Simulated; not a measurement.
**Formation energy and levels of the complex V_Sr-V_O in SrO (Fm-3m)**

Wanted: the transition levels of a complex in SrO (Fm-3m), from a cell of 54 host atoms with 1 Sr and 1 O taken out.

Method: place-levels on r2SCAN runs: charge-transition levels and formation energies with image-charge correction and potential alignment at the atomic sites; PAW set soft_1.

## (1) Set-up

The cell holds 52 atoms: 26 Sr and 26 O. Cell: a = 10.947 Å, b = 10.947 Å, c = 10.947 Å, α = 60.0°, β = 60.0°, γ = 60.0°. It derives from SrO (space group Fm-3m). Nearest the centre at fractional (0.417, 0.583, 0.583): O29 at 2.88 Å, O33 at 2.88 Å, Sr11 at 2.88 Å, Sr15 at 2.88 Å, O50 at 2.88 Å, O46 at 2.88 Å, Sr32 at 2.88 Å, Sr28 at 2.88 Å.

Structure file:

```xyz
52
Lattice="0.0000 7.7404 7.7404 7.7404 0.0000 7.7404 7.7404 7.7404 0.0000" Properties=species:S:1:pos:R:3 pbc="T T T"
Sr    2.5801    2.5801    2.5801
O     0.0000    0.0000    0.0000
Sr    5.1603    5.1603    2.5801
O     2.5801    2.5801    0.0000
Sr    7.7404    7.7404    2.5801
O     5.1603    5.1603    0.0000
Sr    5.1603    2.5801    5.1603
O     2.5801    0.0000    2.5801
Sr    7.7404    5.1603    5.1603
O     5.1603    2.5801    2.5801
Sr   10.3205    7.7404    5.1603
O     7.7404    5.1603    2.5801
Sr    7.7404    2.5801    7.7404
O     5.1603    0.0000    5.1603
Sr   10.3205    5.1603    7.7404
O     7.7404    2.5801    5.1603
Sr   12.9007    7.7404    7.7404
O    10.3205    5.1603    5.1603
Sr    2.5801    5.1603    5.1603
O     0.0000    2.5801    2.5801
Sr    5.1603    7.7404    5.1603
O     2.5801    5.1603    2.5801
Sr    7.7404   10.3205    5.1603
O     5.1603    7.7404    2.5801
Sr    5.1603    5.1603    7.7404
O     2.5801    2.5801    5.1603
O     5.1603    5.1603    5.1603
Sr   10.3205   10.3205    7.7404
O     7.7404    7.7404    5.1603
Sr    7.7404    5.1603   10.3205
O     5.1603    2.5801    7.7404
Sr   10.3205    7.7404   10.3205
O     7.7404    5.1603    7.7404
Sr   12.9007   10.3205   10.3205
Sr    2.5801    7.7404    7.7404
O     0.0000    5.1603    5.1603
Sr    5.1603   10.3205    7.7404
O     2.5801    7.7404    5.1603
Sr    7.7404   12.9007    7.7404
O     5.1603   10.3205    5.1603
Sr    5.1603    7.7404   10.3205
O     2.5801    5.1603    7.7404
Sr    7.7404   10.3205   10.3205
O     5.1603    7.7404    7.7404
Sr   10.3205   12.9007   10.3205
O     7.7404   10.3205    7.7404
Sr    7.7404    7.7404   12.9007
O     5.1603    5.1603   10.3205
Sr   10.3205   10.3205   12.9007
O     7.7404    7.7404   10.3205
Sr   12.9007   12.9007   12.9007
O    10.3205   10.3205   10.3205
```

Known beforehand: the electronic dielectric constant, 3.86, and the static one, 21.43, computed on the host (DFPT, PBEsol, on the r2SCAN cell), and a cell off the functional's own equilibrium shifts the ionic part.

The cell's shortest repeat is 10.9 Å.

## (2) Charge states

A transition level is the Fermi level at which two charge states cost the same, so each charge needs its own total energy, at its own relaxed structure.

Each atom starts 0.05 Å or so off its site in a random direction: a symmetric start keeps its symmetry, and would miss off-centre moves and Jahn–Teller distortions. Forces are taken at one point at (¼, ¼, ¼). The cell holds 1 electron more than the neutral one, with a uniform background that keeps it neutral on the whole. The electron count is odd, so at least one spin is unpaired; this run locks the moment at 1 μB.

The sampling was tested on the host first: at the k-points planned (1x1x1 shifted 0.25 0.25 0.25) its energy lies 0.003 eV an atom from the dense-mesh value, under the bound of 0.02 eV set for this test; that bounds the host's error, not the defect's.

One state's input; the others differ in charge, spin, start and seed, and in occupations where the table says so.

Input file qm1_M1.relax/input.yaml:

```yaml
crystal:
  lattice:
    - [0.0, 2.58013597, 2.58013597]
    - [2.58013597, 0.0, 2.58013597]
    - [2.58013597, 2.58013597, 0.0]
  atoms:
    - { symbol: Sr, position: [0.5, 0.5, 0.5] }
    - { symbol: O, position: [0.0, 0.0, 0.0] }
  supercell: [3, 3, 3]
  defects: [{ vacancy: 26 }, { vacancy: 35 }]
total_charge: -1
basis:
  ecutwfc: 500
  xc_grid: 2
hamiltonian:
  xc: r2scan
  pseudopotentials: { kind: paw, paw: { folder: soft_1 } }
kpoints:
  mp_grid: { grid: [1, 1, 1], shift: [0.25, 0.25, 0.25] }
magnetization:
  spin_polarized: true
  initial_magnetization: 1
  spin_locking: { lock_magnetization: hard }
scf:
  occupations: { method: fixed }
  max_iter: 80
output:
  forces: true
  charged_corrections:
    epsilon: 3.86
    static_epsilon: 21.43
    defect_position: [0.416667, 0.583333, 0.583333]
relax:
  f_tol: 0.02
  max_steps: 80
  random_displacement: { amplitude: 0.05, seed: 7595 }
checkpoint:
  write: "../qm1_M1.relax.run"
  compress: false
  write_wavefunctions: true
  write_every: 100000
```

On the command line:

```bash
$ dft run input.yaml --threads 4 --pin off --max-ram 15073MiB --backend cpu --events-out ev --progress --plain --runs-dir out
```

The relaxed structure is kept and the sampling changed to a 2×2×2 shifted mesh.

The run of this state that the levels use, under r2SCAN:

Input file qm1_M1.point/input.yaml:

```yaml
crystal:
  checkpoint: "../qm1_M1.relax.run"
  host: checkpoint
total_charge: -1
basis:
  ecutwfc: 500
  xc_grid: 2
hamiltonian:
  xc: r2scan
  pseudopotentials: { kind: paw, paw: { folder: soft_1 } }
kpoints:
  mp_grid: { grid: [2, 2, 2], shift: [0.5, 0.5, 0.5] }
magnetization:
  spin_polarized: true
  initial_magnetization: 1
  spin_locking: { lock_magnetization: hard }
scf:
  occupations: { method: fermi_dirac, width: 0.01 }
  max_iter: 80
output:
  forces: true
  eigenvalues: true
  charged_corrections:
    epsilon: 3.86
    static_epsilon: 21.43
    defect_position: [0.416667, 0.583333, 0.583333]
  eigenstates: { localisation: true }
  populations: true
  efg: {}
checkpoint:
  read: "../qm1_M1.relax.run"
  write: "../qm1_M1.point.run"
  compress: false
  write_wavefunctions: false
  write_every: 100000
```

Relaxations under r2SCAN at one point at (¼, ¼, ¼); times on 4 threads of Arm Neoverse V2, shared host:

| charge | moment (μB) | occupations | outcome | steps | largest displacement against the far atoms (Å) | time |
| --- | --- | --- | --- | --- | --- | --- |
| −1 | 1 | fixed | converged | 4 | 0.22 | 2.9 min |
| 0 | 0 | fixed | converged | 5 | 0.21 | 87 s |
| 0 | 2 | fixed | converged | 5 | 0.23 | 5.4 min |
| +1 | 1 | fixed | converged | 7 | 0.21 | 8.1 min |

Single points under r2SCAN at a 2×2×2 shifted mesh; times on 4 threads of Arm Neoverse V2, shared host:

| charge | moment (μB) | occupations | outcome | time |
| --- | --- | --- | --- | --- |
| −1 | 1 | fermi-dirac | converged | 4.3 min |
| 0 | 0 | fermi-dirac | converged | 1.9 min |
| 0 | 2 | fermi-dirac | converged | 5 min |
| +1 | 1 | fermi-dirac | converged | 5.1 min |

Distances (Å) from the ideal centre to the nearest atoms after relaxation with r2SCAN:

| charge | moment (μB) | 1. | 2. | 3. | 4. | 5. | 6. |
| --- | --- | --- | --- | --- | --- | --- | --- |
| −1 | 1 | Sr 2.95 | Sr 2.95 | Sr 2.96 | Sr 2.96 | O 3.07 | O 3.07 |
| 0 | 0 | Sr 3.03 | Sr 3.04 | Sr 3.04 | Sr 3.05 | O 3.05 | O 3.05 |
| 0 | 2 | Sr 2.96 | Sr 2.96 | Sr 2.97 | Sr 2.97 | O 3.08 | O 3.08 |
| +1 | 1 | Sr 3.04 | Sr 3.05 | Sr 3.05 | O 3.05 | Sr 3.05 | O 3.06 |

## (3) place-levels, r2SCAN

A charged cell interacts with its images and the background, and its potential has another zero than the host's. place-levels removes the first by a point-charge model, screened by the static dielectric constant since the ions have relaxed around the charge, and the second by comparing potentials at atoms far from the defect.

The host is a run of the defect-free crystal in the same cutoffs, grids and k-points, so that basis and sampling errors cancel in part in the differences. Its band edges come from a run of the primitive cell that searches the zone for them. Chemical potentials are energies per atom of Sr (fcc) and O (O2 molecule), run with the same functional and cutoff.

Input file levels.point.yaml:

```yaml
host:
  run: host.point.run
  levels_from: { run: edges.point.run }
states: [qm1_M1.point.run, q0.point.run, q0_M2.point.run, qp1_M1.point.run]
geometry_from:
  qm1_M1.point.run: qm1_M1.relax.run
  q0.point.run: q0.relax.run
  q0_M2.point.run: q0_M2.relax.run
  qp1_M1.point.run: qp1_M1.relax.run
chemical_potentials:
  Sr:
    energy: -3555.131429
    dataset: "<sha256 of the dataset>"
  O:
    energy: -565.989614
    dataset: <sha256 of the dataset>
epsilon: 3.86
static_epsilon: 21.43
vertical:
  - { from: qm1_M1.point.run, to: qm1_M1.point_neutral.run }
  - { from: qp1_M1.point.run, to: qp1_M1.point_neutral.run }
```

On the command line:

```bash
$ dft place-levels levels.point.yaml -- --threads 4 --pin off --max-ram 15073MiB
```

Numbers of over 12 decimals in the logs are rounded to 6 here.

Log:

```text
[... repeated set-up lines and file paths are left out, and long positions are rounded to six places ...]
(+1/0) 0.086 eV above the valence edge, 3.712 eV under the conduction edge
(0/-1) 2.312 eV above the valence edge, 1.487 eV under the conduction edge
formation energy of charge +1: +9.279 eV with the Fermi level at the valence edge
formation energy of charge 0: +9.366 eV with the Fermi level at the valence edge
formation energy of charge -1: +11.678 eV with the Fermi level at the valence edge
vertical -1 to 0: no energy, since no alignment is typed
  the change from vertical[0].from (qm1_M1.point.run) to vertical[0].to (qm1_M1.point_neutral.run): by its potential at epsilon 3.86 it stands at 0.314 0.685 0.687, with an rms radius of about 1.1 Å (0.6 0.6 0.6 Å across the planes of the cell's vectors); [...]
vertical +1 to 0: no energy, since no alignment is typed
  the change from vertical[1].from (qp1_M1.point.run) to vertical[1].to (qp1_M1.point_neutral.run): by its potential at epsilon 3.86 it stands at 0.500 0.497 0.495, with an rms radius of about 4.7 Å (2.7 2.7 2.7 Å across the planes of the cell's vectors); [...]
  edges by r2scan of host.levels_from (edges.point.run), its mesh sampled to repeats of 32.84 Å (the valence edge +0.086 eV and the conduction edge -0.223 eV from those of the host's own run), gap 3.799 eV; the host is sampled to repeats of 21.89 Å
  the defect's cells are sampled to repeats of 21.89 Å, like sampling
  charge +1: -107308.0627 eV with its correction of -0.425 eV, at epsilon 21.43, aligned at sites: -0.5248 eV, mean over 10 atomic sites at or beyond 5.47 Å from the defect at [0.4167, 0.5833, 0.5833], with -0.000000 for the charge's moments and without [...]
  states[3] (qp1_M1.point.run): levels filled in part (TS 0.003 eV): its energy is of no whole electron's
  charge 0: +0.000 eV for its dipole among its images, +4.808 omitted
  charge -1: -107290.6325 eV with its correction of +0.565 eV, at epsilon 21.43, aligned at sites: -0.4653 eV, mean over 10 atomic sites at or beyond 5.47 Å from the defect at [0.4167, 0.5833, 0.5833], with -0.000000 for the charge's moments and without [...]
  charge 0: states[2] (q0_M2.point.run) stands 2.128 eV higher, with a moment of 2.00 μB against 0.00
  states[2] (q0_M2.point.run): levels filled in part (TS 0.003 eV): its energy is of no whole electron's
  of states[3] (qp1_M1.point.run): it parts from the run at its places by a charge that spreads by about 2.7 Å along one vector (1.5 Å or more is wide), by its potential at epsilon 3.86, taken for that of held ions (one typed too small widens it), where the [...]
  of states[1] (q0.point.run): its alignment with the host at atomic sites is doubtful: the cell is too small to show whether the defect's potential has decayed: take a larger one; [...]
  of states[0] (qm1_M1.point.run): its alignment with the host at atomic sites is doubtful: the cell is too small to show whether the defect's potential has decayed: take a larger one; [...]
  of states[2] (q0_M2.point.run): its alignment with the host at atomic sites is doubtful: the cell is too small to show whether the defect's potential has decayed: take a larger one; [...]
  of vertical[0].from (qm1_M1.point.run): stability_check_not_made
  vertical[1].from (qp1_M1.point.run): levels filled in part (TS 0.003 eV): its energy is of no whole electron's
  of vertical[1].from (qp1_M1.point.run): stability_check_not_made; [...]
```

Run time: 0.35 s. Hardware: 4 threads of Arm Neoverse V2, shared host.

Levels between the charges placed, in eV above the valence top:

|  | gap (eV) | (+1/0) | (0/−1) |
| --- | --- | --- | --- |
| r2SCAN | 3.80 | 0.09 | 2.31 |

Corrections by state:

| charge | moment (μB) | image terms and alignment (eV) | band filling (eV) | ε used | over the lowest of its charge, as the program ranks them, band filling apart (eV) |
| --- | --- | --- | --- | --- | --- |
| +1 | 1.0 | -0.425 | - | 21.43 | 0.000 |
| 0 | 0.0 | 0.000 | - | - | 0.000 |
| −1 | 1.0 | 0.565 | - | 21.43 | 0.000 |
| 0 | 2.0 | 0.000 | - | - | 2.128 |

The charged structures listed were also run neutral, and place-levels reads from each pair, by the potential or the spins, how wide the charge is by which they differ; that can be the carrier of either run.

| charge | rms radius (Å) | spread where it is widest against the cell (Å) | wide from (Å) | reading |
| --- | --- | --- | --- | --- |
| +1 | 4.7 | 2.69 | 1.55 | wide |
| −1 | 1.1 | 0.63 | 1.55 | narrow |

The neutral runs of these pairs need not share the spin of the lowest neutral state, and very wide values only mean spread over the cell.

From the program's caveats on the states, each cut to its opening words:

- charge +1 (1 μB): it parts from the run at its places by a charge that spreads by about 2.7 Å along one vector (1.5 Å or more is wide), by its potential at epsilon 3.86, taken [...]
- charge +1 (1 μB), 0, −1 (1 μB), 0 (2 μB): its alignment with the host at atomic sites is doubtful: the cell is too small to show whether the defect's potential has decayed: take a larger one
- charge +1 (1 μB): the far atoms show a dipole or second moment of the defect's charge, for which the correction takes or leaves out 8.496 eV: further moments aren't read, and [...]
- charge +1 (1 μB), −1 (1 μB), 0 (2 μB): flagged: stability check not made
- charge 0: the far atoms show a dipole or second moment of the defect's charge, for which the correction takes or leaves out 4.808 eV: further moments aren't read, and [...]
- charge −1 (1 μB): the far atoms show a dipole or second moment of the defect's charge, for which the correction takes or leaves out 2.494 eV: further moments aren't read, and [...]
- charge 0 (2 μB): the far atoms show a dipole or second moment of the defect's charge, for which the correction takes or leaves out 7.092 eV: further moments aren't read, and [...]
- charge 0 (2 μB): its moments are held at its close (magnetization.spin_locking), by a field of 1.106 eV a Bohr magneton, and its energy and levels are of the state that this [...]

The host's formation energy from the elements is -2.976 eV per atom; it sets how far the chemical potentials can move.

Limit set by the element alone; other compounds of these elements are not counted. Chemical potentials from the elements' reference states: O 0.00 eV, Sr -5.95 eV. Formation energy by charge state (O-rich; gap 3.80 eV):

| charge | at valence top (eV) | at conduction bottom (eV) | correction included (eV) |
| --- | --- | --- | --- |
| +1 | 3.33 | 7.13 | -0.43 |
| 0 | 3.41 | 3.41 | 0.00 |
| −1 | 5.73 | 1.93 | 0.56 |

Fermi level (eV), lowest formation energy (eV) and a bar from the least value:
```
     0.00       3.33 ############################
     0.35       3.41 ##############################
     0.69       3.41 ##############################
     1.04       3.41 ##############################
     1.38       3.41 ##############################
     1.73       3.41 ##############################
     2.07       3.41 ##############################
     2.42       3.31 ############################
     2.76       2.96 #####################
     3.11       2.62 ##############
     3.45       2.27 #######
     3.80       1.93
```

Limit set by the element alone; other compounds of these elements are not counted. Chemical potentials from the elements' reference states: Sr 0.00 eV, O -5.95 eV. Formation energies (Sr-rich), with the Fermi level at the valence top and at the conduction bottom (gap 3.80 eV):

| charge | at valence top (eV) | at conduction bottom (eV) | correction included (eV) |
| --- | --- | --- | --- |
| +1 | 3.33 | 7.13 | -0.43 |
| 0 | 3.41 | 3.41 | 0.00 |
| −1 | 5.73 | 1.93 | 0.56 |

(Fermi level (eV), lowest formation energy (eV)): (0.00, 3.33), (0.35, 3.41), (0.69, 3.41), (1.04, 3.41), (1.38, 3.41), (1.73, 3.41), (2.07, 3.41), (2.42, 3.31), (2.76, 2.96), (3.11, 2.62), (3.45, 2.27), (3.80, 1.93)

## (4) Effect of the sampling

The relaxations' own energies give the levels at their sampling, for comparison.

Input file levels.relax_mesh.yaml:

```yaml
host:
  run: host.relax.run
  levels_from: { run: edges.relax.run }
states: [qm1_M1.relax.run, q0.relax.run, q0_M2.relax.run, qp1_M1.relax.run]
chemical_potentials:
  Sr:
    energy: -3555.131429
    dataset: "<sha256 of the dataset>"
  O:
    energy: -565.989614
    dataset: <sha256 of the dataset>
```

On the command line:

```bash
$ dft place-levels levels.relax_mesh.yaml -- --threads 4 --pin off --max-ram 15073MiB
```

Log:

```text
(+1/0) 0.151 eV above the valence edge, 3.648 eV under the conduction edge
(0/-1) 2.280 eV above the valence edge, 1.519 eV under the conduction edge
formation energy of charge +1: +9.186 eV with the Fermi level at the valence edge
formation energy of charge 0: +9.337 eV with the Fermi level at the valence edge
formation energy of charge -1: +11.617 eV with the Fermi level at the valence edge
  edges by r2scan of host.levels_from (edges.relax.run), its mesh sampled to repeats of 32.84 Å (the valence edge +0.075 eV and the conduction edge -0.477 eV from those of the host's own run), gap 3.799 eV; the host is sampled to repeats of 10.95 Å
[... the lines on each state left out ...]
```

Run time: 0.13 s. Hardware: 4 threads.

Levels between neighbouring charges, in eV above the valence top:

|  | gap (eV) | (+1/0) | (0/−1) |
| --- | --- | --- | --- |
| one point at (¼, ¼, ¼) | 3.80 | 0.15 | 2.28 |
| a 2×2×2 shifted mesh | 3.80 | 0.09 | 2.31 |

Going from one point at (¼, ¼, ¼) to a 2×2×2 shifted mesh moves the levels that carry no band-filling term by up to 0.06 eV and formation energies against the elements by up to 0.09 eV.

## (5) Results

| Property | Result |
| --- | --- |
| gap of the host | 3.80 eV (r2SCAN) |
| level (plus 1/0) | 0.09 eV above the valence top |
| level (0/minus 1) | 2.31 eV above the valence top |
| lowest of the charges placed, just above the valence top (0.02 eV) | +1 |
| lowest of the charges placed, just below the conduction bottom (0.02 eV) | −1 |
| lowest formation energy at mid-gap of the charges run, O-rich | 3.41 eV |
| lowest formation energy at mid-gap of the charges run, Sr-rich | 3.41 eV |

In words: Of the charges placed (−1, 0 and +1), the lowest changes at 0.09 eV (+1/0) and 2.31 eV (0/−1) above the valence top, in a gap of 3.80 eV. (+1/0) lies nearer to a band edge than the share of the finite-size correction in it (0.43 eV), and that correction holds for a localised charge alone. (+1/0) lies 0.09 eV from a band edge, less than the doubt on such levels. Charges above +1 and below −1 were not placed, so these runs say nothing of levels that involve them. States placed: +1 at 1 μB; 0 at 0 μB and 2 μB; −1 at 1 μB. Other spin states or structures, where not listed, weren't placed. Going from one point at (¼, ¼, ¼) to a 2×2×2 shifted mesh moves the levels that carry no band-filling term by up to 0.06 eV and formation energies against the elements by up to 0.09 eV. The program doubts the alignment of potentials for at least one state, a sign that the cell is small. Limits: r2SCAN makes the gap too small and tends to spread out bound carriers; where a gas molecule sets a chemical potential or the host's formation energy, its binding is uncorrected.

[Logs are printed without paths, hosts, clocks, repeated set-up lines and the standing remarks that a program may print on its own settings, such as how far it seeks lower states.]

[Hosts, paths, dates, database ids (printed as entryN), source tags and the programs' standing remarks are cut or masked in the printed files.]

[Where a table of states has a column of steps, it counts the stored structures, which are thinned; the runs took as many ionic steps or more.]

[A defect's name tells the site on which it was built; relaxed atoms can leave that site.]

[For some hosts the program warned that the k-mesh of the response run may be too coarse for force constants and the static dielectric constant; such warnings are not shown here.]
